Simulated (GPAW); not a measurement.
Consider AgI (Fm-3m).

```xyz
2
Lattice="0.0000 3.0335 3.0335 3.0335 0.0000 3.0335 3.0335 3.0335 0.0000" Properties=species:S:1:pos:R:3 pbc="T T T"
I     3.0335    3.0335    3.0335
Ag    0.0000    0.0000    0.0000
```

Absorber: atom 1, with 6 Ag at 3.03 Å (octahedral, site symmetry m-3m). Method: GPAW, LDA, full core hole (charged cell), 12-atom cell with 7.4 Å between holes, 2×2×2 k points, dipole transitions, Gaussian full width 10.6 eV.

Question: Predict the near-edge structure at the I K edge.

Main maxima up to 27 eV above the zero (height): 7.4 eV (1.09) and 24.2 eV (1.32). A K edge sees empty p states on the absorber. 

The I K spectrum (energy from the lowest empty level; intensity scaled to a mean of 1 over the first 20 eV):

```csv
E (eV),intensity
-2.0,0.30
-1.4,0.35
-0.8,0.42
-0.2,0.49
0.4,0.56
1.0,0.63
1.6,0.70
2.2,0.77
2.8,0.84
3.4,0.90
4.0,0.95
4.6,1.00
5.2,1.04
5.8,1.06
6.4,1.08
7.0,1.09
7.6,1.09
8.2,1.09
8.8,1.07
9.4,1.06
10.0,1.04
10.6,1.03
11.2,1.02
11.8,1.01
12.4,1.00
13.0,1.00
13.6,1.00
14.2,1.01
14.8,1.02
15.4,1.04
16.0,1.06
16.6,1.08
17.2,1.10
17.8,1.13
18.4,1.16
19.0,1.18
19.6,1.21
20.2,1.23
20.8,1.25
21.4,1.27
22.0,1.29
22.6,1.30
23.2,1.31
23.8,1.32
24.4,1.32
25.0,1.32
25.6,1.31
26.2,1.30
26.8,1.28
27.4,1.27
28.0,1.25
28.6,1.23
29.2,1.21
29.8,1.19
30.4,1.17
31.0,1.15
31.6,1.13
```

The script folds with a Gaussian, whereas the core hole's own line is a Lorentzian, so the onset is too steep and the first peak too high. Lifetime broadening is put in by hand, and intensities beyond about 20 eV depend on it and on the partial waves. The structure is a published determination, not relaxed.

Run times and hardware (GPAW, LDA, AgI, cutoff 430 eV), all on 4 MPI ranks of Arm Neoverse V2, shared host:

| run | atoms | k-mesh | spectrum's k-mesh | empty bands | core hole | wall time |
| --- | --- | --- | --- | --- | --- | --- |
| SCF | 2 | 7×7×7 | – | – | – | 4.5 s |
| core-level spectrum | 12 | 2×2×2 | 2×2×2 | 202 | FCH | 2.3 min |

[Banner, clock and machine lines of the logs are left out without a mark of their own.]

[Logs are printed without paths, hosts, clocks, repeated set-up lines and the standing remarks that a program may print on its own settings, such as how far it seeks lower states.]

[Hosts, paths, dates, database ids (printed as entryN), source tags and the programs' standing remarks are cut or masked in the printed files.]

[Lists of maxima count a maximum above −3 eV only where it reaches 4 % of the highest in the window and stands out from its surroundings by 2 % of it (1.5 % where it reaches 55 %); shoulders and weaker maxima are passed over, and of the rest the first, up to two pre-edge ones and the few strongest are named.]
